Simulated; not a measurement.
## TiO2 (Anatase, I4_1/amd): largest Born charge in size, a third of the trace against strain, fitted and tested on a withheld row

System: TiO2 (Anatase, I4_1/amd), 4 O and 2 Ti in the cell. From the study “TiO2 (Anatase, I4_1/amd): modes against biaxial strain in the (001) plane, that of a and b”.

Method: DFT LDA, scalar-relativistic, plane waves, PAW; PAW set soft_1. Settings shared by all rows: cutoff 420 eV. The PAW files were made for PBE; the program adapts parts of them to the functional of the run, but their partial waves stay those of PBE, an approximation that was not tested in this session. Only the zone centre was solved, so an instability at another wavevector cannot show here.

Stress is positive in compression; energies are extrapolated to zero smearing, and E0 is that at rest; the axis is the normal of the plane; the edges not held and the atoms are relaxed in each cell.

Computed values, one withheld:

| strain (%) | largest Born charge in size, a third of the trace (e) |
| --- | --- |
| -4 | 6.0998 |
| -3 | 6.1643 |
| -2 | 6.2176 |
| -1 | 6.2575 |
| 0 | ? |
| 1 | 6.2935 |
| 2 | 6.2910 |
| 3 | 6.2791 |
| 4 | 6.2601 |

Choose a law, fit it, and give the withheld largest Born charge in size, a third of the trace (strain = 0 %).

**Law.** No simple law fixes how Z* follows the strain; it is smooth while the state stays the same, so a cubic is fitted. In symbols, Z* = c0 + c1 x + c2 x² + c3 x³, x in %, with largest Born charge in size, a third of the trace in e.

**Fit.** Least squares on 8 rows gives c0 = 6.28046, c1 = 0.01786, c2 = -0.0063463 and c3 = 1.3670e-4.

| strain (%) | computed | fit | computed − fit |
| --- | --- | --- | --- |
| -4 | 6.0998 | 6.09873 | 0.00107 |
| -3 | 6.1643 | 6.16607 | -0.00177 |
| -2 | 6.2176 | 6.21826 | -0.00066 |
| -1 | 6.2575 | 6.25612 | 0.00138 |
| 1 | 6.2935 | 6.29211 | 0.00139 |
| 2 | 6.2910 | 6.29189 | -0.00089 |
| 3 | 6.2791 | 6.28061 | -0.00151 |
| 4 | 6.2601 | 6.25911 | 0.00099 |

At zero strain Z* changes by 0.284 % for each percent of strain.

**Prediction.** At strain = 0 % the law predicts 6.28046 e. The computed value is 6.2827 e, 0.00224 above the prediction (under 0.1 % of it). The row lies between fitted rows, so this is an interpolation. The miss is 1.8 times the rms residual of the fit, 0.00126.

Wall times in the study that this comes from, which may hold more runs than are used here (LDA, TiO2, 6 atoms, cutoff 420 eV), all on 8 threads of Intel Xeon 6975P-C (Granite Rapids), shared host:

| run | k-mesh | runs | wall time |
| --- | --- | --- | --- |
| cell relaxation | 10×10×10 | 1 | 10 s |
| cell relaxation | 12×12×12 | 9 | 3.9 to 15 s each |
| DFPT phonons | 12×12×12 | 9 | 2.4 to 3.4 min each |

[Hosts, paths, dates, database ids (printed as entryN), source tags and the programs' standing remarks are cut or masked in the printed files.]
